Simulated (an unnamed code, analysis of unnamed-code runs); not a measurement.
**Charge state −1 of Cl_i (8-fold void) in LiCl (Fm-3m)**

How does the lattice of LiCl (Fm-3m) respond to Cl_i (8-fold void) at charge −1, and which states lie at the filling edge? The model is a cell of 54 host atoms with 1 Cl put in.

Calculated with the unnamed code; plane-wave PAW DFT, PBE; relaxation and single points of a defect supercell at fixed charge in a uniform background.

## 1. Set-up

The cell holds 55 atoms: 27 Li and 28 Cl. Cell: a = 10.923 Å, b = 10.923 Å, c = 10.923 Å, α = 60.0°, β = 60.0°, γ = 60.0°. It derives from LiCl (space group Fm-3m). Nearest the centre at fractional (0.250, 0.917, 0.250): Cl55 at 0.00 Å, Li21 at 2.23 Å, Cl2 at 2.23 Å, Cl32 at 2.23 Å, Cl16 at 2.23 Å, Li19 at 2.23 Å, Li3 at 2.23 Å, Cl14 at 2.23 Å. The cell carries charge −1.

Coordinates:

```xyz
55
Lattice="0.0000 7.7238 7.7238 7.7238 0.0000 7.7238 7.7238 7.7238 0.0000" Properties=species:S:1:pos:R:3 pbc="T T T"
Li    0.0000    0.0000    0.0000
Cl    2.5746    2.5746    2.5746
Li    2.5746    2.5746    0.0000
Cl    5.1492    5.1492    2.5746
Li    5.1492    5.1492    0.0000
Cl    7.7238    7.7238    2.5746
Li    2.5746    0.0000    2.5746
Cl    5.1492    2.5746    5.1492
Li    5.1492    2.5746    2.5746
Cl    7.7238    5.1492    5.1492
Li    7.7238    5.1492    2.5746
Cl   10.2984    7.7238    5.1492
Li    5.1492    0.0000    5.1492
Cl    7.7238    2.5746    7.7238
Li    7.7238    2.5746    5.1492
Cl   10.2984    5.1492    7.7238
Li   10.2984    5.1492    5.1492
Cl   12.8730    7.7238    7.7238
Li    0.0000    2.5746    2.5746
Cl    2.5746    5.1492    5.1492
Li    2.5746    5.1492    2.5746
Cl    5.1492    7.7238    5.1492
Li    5.1492    7.7238    2.5746
Cl    7.7238   10.2984    5.1492
Li    2.5746    2.5746    5.1492
Cl    5.1492    5.1492    7.7238
Li    5.1492    5.1492    5.1492
Cl    7.7238    7.7238    7.7238
Li    7.7238    7.7238    5.1492
Cl   10.2984   10.2984    7.7238
Li    5.1492    2.5746    7.7238
Cl    7.7238    5.1492   10.2984
Li    7.7238    5.1492    7.7238
Cl   10.2984    7.7238   10.2984
Li   10.2984    7.7238    7.7238
Cl   12.8730   10.2984   10.2984
Li    0.0000    5.1492    5.1492
Cl    2.5746    7.7238    7.7238
Li    2.5746    7.7238    5.1492
Cl    5.1492   10.2984    7.7238
Li    5.1492   10.2984    5.1492
Cl    7.7238   12.8730    7.7238
Li    2.5746    5.1492    7.7238
Cl    5.1492    7.7238   10.2984
Li    5.1492    7.7238    7.7238
Cl    7.7238   10.2984   10.2984
Li    7.7238   10.2984    7.7238
Cl   10.2984   12.8730   10.2984
Li    5.1492    5.1492   10.2984
Cl    7.7238    7.7238   12.8730
Li    7.7238    7.7238   10.2984
Cl   10.2984   10.2984   12.8730
Li   10.2984   10.2984   10.2984
Cl   12.8730   12.8730   12.8730
Cl    9.0111    3.8619    9.0111
```

The host's dielectric constants go in as inputs: 3.15 for the electrons alone, 9.35 with the ions, computed on the host (DFPT, PBEsol, on the LDA cell), and a cell off the functional's own equilibrium shifts the ionic part.

The cell's shortest repeat is 10.9 Å.

## 2. Relaxation, PBE

Random displacements of about 0.05 Å break the site symmetry at the start, so that the relaxation can reach a distorted minimum if there is one. Forces are taken at the zone centre alone. The cell holds 1 electron more than the neutral one, with a uniform background that keeps it neutral on the whole.

The input, qm1.relax_smeared/input.yaml:

```yaml
crystal:
  lattice:
    - [0.0, 2.57460719, 2.57460719]
    - [2.57460719, 0.0, 2.57460719]
    - [2.57460719, 2.57460719, 0.0]
  atoms:
    - { symbol: Li, position: [0.0, 0.0, 0.0] }
    - { symbol: Cl, position: [0.5, 0.5, 0.5] }
  supercell: [3, 3, 3]
  defects: [{ interstitial: { symbol: Cl, position: [0.25, 0.916667, 0.25] } }]
total_charge: -1
basis:
  ecutwfc: 420
  xc_grid: 2
hamiltonian:
  xc: pbe
  pseudopotentials: { kind: paw, paw: { folder: soft_1 } }
kpoints:
  mp_grid: { grid: [1, 1, 1] }
scf:
  occupations: { method: fermi_dirac, width: 0.01 }
  max_iter: 80
output:
  forces: true
  charged_corrections: { epsilon: 3.15, static_epsilon: 9.35 }
relax:
  f_tol: 0.01
  max_steps: 80
  random_displacement: { amplitude: 0.05, seed: 5473 }
checkpoint:
  write: "../qm1.relax_smeared.run"
  compress: false
  write_wavefunctions: true
  write_every: 100000
```

Started as:

```bash
> dft run input.yaml --threads 4 --pin off --max-ram 7536MiB --backend cpu --events-out ev --progress --plain --runs-dir out
```

Numbers of over 12 decimals in the logs are rounded to 6 here.

The log of the run:

```text
[... repeated set-up lines and file paths are left out, and long positions are rounded to six places ...]
Engine: dft, aarch64-unknown-linux-gnu
Pseudopotentials: kind: paw
Pseudopotential: Li, paw, valence charge 3, recommended cutoff 420 eV (normal), soft_1/Li.paw
Pseudopotential: Cl, paw, valence charge 7, recommended cutoff 420 eV (normal), soft_1/Cl.paw
Functional definition: PBE
  parameter kappa = 0.804
  parameter beta = 0.066725
  exchange = pbe_x(kappa = kappa, mu = beta*pi^2/3)
  correlation = pbe_c(beta = beta)
Crystal: 55 atoms, lattice volume = 921.567 Å³
Basis set: ecut = 420 eV, 18053 PW (Γ), exchange–correlation on 150×150×150 points (8 copies of the dense FFT grid, shifted against one another)
Bands: 194, of which v1, the nominal top of the filled ones, is band 139 counted from 1 (138 counted from 0)
Symmetry: 1 space group operations
k-points: 1
Non-local potential: Li, projectors of the file, l = 0: 3, l = 1: 2, l = 2: 1
Non-local potential: Cl, projectors of the file, l = 0: 2, l = 1: 2, l = 2: 1
PAW form: soft (Blöchl's): semilocal exchange-correlation on the pseudo side does not see the compensation charge
PAW one-centre angular grid: Li, 110 points (default); XC on 96 Gauss nodes
PAW one-centre angular grid: Cl, 110 points (default); XC on 64 Gauss nodes
Initial density: superposition of atomic densities (chi_scale 0.1, normalization cell, long waves kept (reshape's long-wave potential 0.16 eV rms))
Initial wavefunctions: pseudopotential atomic-orbital guess
Functional: x = pbe(κ = 0.804, μ = 0.219515), c = pbe(β = 0.066725)
SCF iter   1: F=—  HF=-35835.503730 eV  |F-HF|=—  |Δ(HF+E_count)|=         —  Δρ=2.91e-2  dr2=5.99e0  ethr=3.10e-3  ⟨swp⟩=6.0  Hψ=851  notcnv=0  defer=34
preconditioner: auto → Resta (q_TF=auto, 2.234 Å⁻¹)  ε∞=3.0  [insulator: Δε(μ)=2.668 eV  Ē_g=12.817 eV  σ=0.010 eV  W_gap=1.00  n_scr=168 (ndim 8)  ℏωp=18.3 eV  f_vac=0.000  D(μ)=0.00/eV (n_scr^D=0)  ε∞_Penn≈3.0]
SCF iter   2: F=—  HF=-35835.483572 eV  |F-HF|=—  |Δ(HF+E_count)|=   2.02e-2  Δρ=1.61e-2  dr2=1.91e0  ethr=2.15e-3  ⟨swp⟩=2.0  Hψ=233  notcnv=0  defer=46
SCF iter   3: F=—  HF=-35835.474926 eV  |F-HF|=—  |Δ(HF+E_count)|=   8.65e-3  Δρ=2.16e-3  dr2=4.82e-2  ethr=6.86e-4  ⟨swp⟩=3.0  Hψ=242  notcnv=0  defer=46
SCF iter   4: F=—  HF=-35835.497869 eV  |F-HF|=—  |Δ(HF+E_count)|=   2.29e-2  Δρ=6.81e-4  dr2=4.18e-3  ethr=1.73e-5  ⟨swp⟩=5.0  Hψ=365  notcnv=0  defer=46
SCF iter   5: F=—  HF=-35835.502957 eV  |F-HF|=—  |Δ(HF+E_count)|=   5.09e-3  Δρ=1.65e-4  dr2=3.46e-4  ethr=1.50e-6  ⟨swp⟩=2.0  Hψ=269  notcnv=0  defer=46
SCF iter   6: F=—  HF=-35835.502895 eV  |F-HF|=—  |Δ(HF+E_count)|=   6.26e-5  Δρ=3.93e-5  dr2=1.57e-5  ethr=1.24e-7  ⟨swp⟩=3.0  Hψ=263  notcnv=0  defer=46
SCF iter   7: F=-35835.502910 eV  HF=-35835.502908 eV  |F-HF|=1.15e-6  |Δ(HF+E_count)|=   1.38e-5  Δρ=9.75e-6  dr2=9.83e-7  ethr=8.99e-10  ⟨swp⟩=6.0  Hψ=651  notcnv=0
SCF 1 converged in 7 iterations: F = -35835.502910 eV  dr2 = 9.83e-7
  greatest PAW one-centre occupation: 1.000 electrons in one spin orbital (limit 2), on the Li atom at site 18 (counted from 0), in its partial waves of l = 0
relax step   1: F+E_penalty+E_count = -35835.50290961 eV  Δ(F+E_penalty+E_count) = +0.000e0 eV  max|allowed force component| = 4.716e0 eV/Å  Δτ_max = 0.0000 Å  (7 SCF iters, dr2 threshold 2.50e-6 eV, accepted)
[... the SCF cycles and remarks between the steps are left out from here to the last step ...]
relax step   2: F+E_penalty+E_count = -35839.95183966 eV  Δ(F+E_penalty+E_count) = -4.449e0 eV  max|allowed force component| = 2.722e0 eV/Å  Δτ_max = 0.1950 Å  (5 SCF iters, dr2 threshold 1.00e-4 eV, accepted)
relax step   3: F+E_penalty+E_count = -35842.42295183 eV  Δ(F+E_penalty+E_count) = -2.471e0 eV  max|allowed force component| = 1.270e0 eV/Å  Δτ_max = 0.1987 Å  (4 SCF iters, dr2 threshold 1.00e-4 eV, accepted)
relax step   4: F+E_penalty+E_count = -35843.42196371 eV  Δ(F+E_penalty+E_count) = -9.990e-1 eV  max|allowed force component| = 2.969e-1 eV/Å  Δτ_max = 0.2000 Å  (5 SCF iters, dr2 threshold 1.00e-4 eV, accepted)
relax step   5: F+E_penalty+E_count = -35843.49617002 eV  Δ(F+E_penalty+E_count) = -7.421e-2 eV  max|allowed force component| = 7.284e-3 eV/Å  Δτ_max = 0.0702 Å  (5 SCF iters, dr2 threshold 5.51e-6 eV, accepted)
iter 1 solved again at ethr=8.32e-10 eV; its pass at ethr=3.10e-3 eV (dr2=2.31e-6 eV) is discarded
SCF iter   1: F=—  HF=-35843.496229 eV  |F-HF|=—  |Δ(HF+E_count)|=         —  Δρ=1.69e-5  dr2=2.31e-6  ethr=8.32e-10  ⟨swp⟩=1.0  Hψ=542  notcnv=0  defer=46
SCF iter   2: F=—  HF=-35843.496170 eV  |F-HF|=—  |Δ(HF+E_count)|=   5.91e-5  Δρ=9.39e-6  dr2=7.20e-7  ethr=8.32e-10  ⟨swp⟩=2.0  Hψ=287  notcnv=0  defer=46
SCF iter   3: F=-35843.496171 eV  HF=-35843.496171 eV  |F-HF|=3.22e-8  |Δ(HF+E_count)|=   8.87e-7  Δρ=1.93e-6  dr2=4.97e-8  ethr=3.60e-11  ⟨swp⟩=3.0  Hψ=708  notcnv=0
SCF 6 converged in 3 iterations: F = -35843.496171 eV  dr2 = 4.97e-8
relax step   6: F+E_penalty+E_count = -35843.49617069 eV  Δ(F+E_penalty+E_count) = -6.714e-7 eV  max|allowed force component| = 7.323e-3 eV/Å  Δτ_max = 0.0000 Å  (3 SCF iters, accepted)
NSCF: frozen V_eff on 1 k-points
the band table was solved once a step of the walk had ended and its energy, with any forces and stress, was formed, with the checks that follow a solve (1154 applications of the Hamiltonian). They found nothing against the state; [...]
SCF converged after 3 iterations
Free energy (F): -35843.496171 eV
Harris-Foulkes:  -35843.496171 eV  (|F-HF|=3.22e-8)
Internal energy: -35843.496171 eV  (E = F + TS)
E sigma→0 (E₀):  -35843.496171 eV
Fermi energy:    5.581544 eV
--- Per-component energies (eV) ---
  E_band       = -2764.068570
  E_kinetic    = 4778.578492
  E_local      = -9120.355757  (includes V_loc(G=0)·N_el)
  E_nonlocal   = 345.492519
  E_hartree    = 2709.759860
  E_xc         = -3291.913532
  E_vxc        = -3627.926369  (∫ρ·V_xc dr)
  E_paw        = -19110.567706  (= ΣΔE_a)
  E_vpaw       = -559.383949  (= ΣTr[D̂ρ^β])
  E_aug_tail   = 0.009672  (compensation charges beyond the density's cutoff)
  E_ewald      = -12154.499718
  E_smearing   = -0.000000  (= −TS)
  E_closure    = -0.000000  (closes the sum)
  E_deformation_potential = -11.468937  (in the stress; not in F)
  Σ components = -35843.496171   (vs F -35843.496171, Δ=0.00e0)
--- Forces (eV/Å), atoms counted from 1 ---
  atom   1  Li    -0.00220928    -0.00253276    -0.00245752
  atom   2  Cl     0.00620810     0.00075737     0.00372001
  atom   3  Li    -0.00381369    -0.00009035     0.00036067
  [... 10 atoms left out ...]
  atom  14  Cl     0.00010479     0.00113751    -0.00732288
  [... 1 atom left out ...]
  atom  16  Cl     0.00009791     0.00351016    -0.00435094
  [... 2 atoms left out ...]
  atom  19  Li    -0.00104207     0.00098851    -0.00034679
  [... 1 atom left out ...]
  atom  21  Li    -0.00117887    -0.00250372     0.00057147
  [... 3 atoms left out ...]
  atom  25  Li    -0.00120147    -0.00550441     0.00248983
  [... 6 atoms left out ...]
  atom  32  Cl     0.00277061     0.00324491     0.00003913
  atom  33  Li     0.00153692    -0.00030962    -0.00122946
  [... 21 atoms left out ...]
  atom  55  Cl    -0.00410400     0.00211893     0.00150319
  max |Σ_I F_I| component: 3.30e-5 eV/Å
--- Charged-cell corrections in eV (Makov–Payne, q = -1.000 e, ε = 9.350) ---
  F (periodic)     = -35843.496171  (uncorrected; the corrections below are reported, never added to it)
  E_corr1          = +0.228546  (monopole, q²α_M/2εL)
  F Makov-Payne    = -35843.267624  (F + E_corr1; no measured alignment; for a localised charge, not one spread in a band: unchecked)
  no potential alignment in this run, which stands beside a crystal: run the host's input off dft write-host-input, and read the two finished runs by dft place-levels (neither reads a slab, a wire or a sheet, whose cell leaves a vacuum)
--- Band table (eV) ---
  k-point 0: bands = ["-42.0530", "-42.0200", "-42.0195", "-42.0193", [... 186 left out ...] "12.0696", "12.1353", "12.1364", "12.1437"]
--- Relaxed structure (6 steps of the walk, 6 accepted, 0 SCFs on fresh bases) ---
  F+E_penalty+E_count = -35843.49617069 eV   max|allowed force component| = 7.323e-3 eV/Å
  atoms:
    - { symbol: Li, position: [-0.001936, -0.003597, -0.001837] }
    - { symbol: Cl, position: [0.144172, 0.235295, 0.141682] }
    - { symbol: Li, position: [-0.008777, 0.003258, 0.337777] }
    [... 10 atoms left out ...]
    - { symbol: Cl, position: [0.144873, 0.810082, 0.143183] }
    [... 1 atom left out ...]
    - { symbol: Cl, position: [0.142637, 0.812757, 0.569023] }
    [... 2 atoms left out ...]
    - { symbol: Li, position: [0.333405, 0.005176, -0.007099] }
    [... 1 atom left out ...]
    - { symbol: Li, position: [0.335765, 0.000678, 0.338134] }
    [... 3 atoms left out ...]
    - { symbol: Li, position: [0.329911, 0.341321, -0.002077] }
    [... 6 atoms left out ...]
    - { symbol: Cl, position: [0.567762, 0.809953, 0.144738] }
    - { symbol: Li, position: [0.338131, 0.659113, 0.332541] }
    [... 21 atoms left out ...]
    - { symbol: Cl, position: [0.248988, 0.916850, 0.250863] }
```

The job ended after 36 s (4 threads of Arm Neoverse N1, shared host; peak memory 0.92 GiB).

Step by step:

```csv
step,energy less that of the first step (eV),largest force component (eV/Å)
1,0.0000,4.7162
2,-4.4489,2.7223
3,-6.9200,1.2698
4,-7.9191,0.2969
5,-7.9933,0.0073
6,-7.9933,0.0073
```

The atoms that moved most (Å, from the sites as typed, ahead of the random displacement, the mean shift of all atoms taken out):

| atom | dx | dy | dz | length |
| --- | --- | --- | --- | --- |
| Cl16 | 0.373 | 0.349 | -0.347 | 0.618 |
| Cl14 | -0.362 | -0.348 | -0.350 | 0.612 |
| Cl2 | 0.336 | -0.365 | 0.354 | 0.609 |
| Cl32 | -0.351 | 0.356 | 0.340 | 0.605 |
| Li5 | 0.049 | 0.050 | -0.049 | 0.086 |
| Li3 | 0.058 | -0.032 | -0.045 | 0.080 |
| Li7 | 0.047 | -0.043 | 0.044 | 0.078 |
| Li51 | -0.048 | 0.038 | 0.047 | 0.077 |

The largest force component ends at 0.0073 eV/Å, within the tolerance of 0.01 eV/Å. The energy fell by 7.99 eV, counted from the randomly displaced start.

Neighbours of Cl55 at the end:

```
atom  distance (Å)
 Li3         2.299
Li33         2.299
Li21         2.300
Li19         2.301
Cl16         2.838
 Cl2         2.840
Cl14         2.841
Cl32         2.843
```

(Continued in part 2 of 2.)

[Logs are printed without paths, hosts, clocks, repeated set-up lines and the standing remarks that a program may print on its own settings, such as how far it seeks lower states.]

[Hosts, paths, dates, database ids (printed as entryN), source tags and the programs' standing remarks are cut or masked in the printed files.]

[A defect's name tells the site on which it was built; relaxed atoms can leave that site.]

[For some hosts the program warned that the k-mesh of the response run may be too coarse for force constants and the static dielectric constant; such warnings are not shown here.]
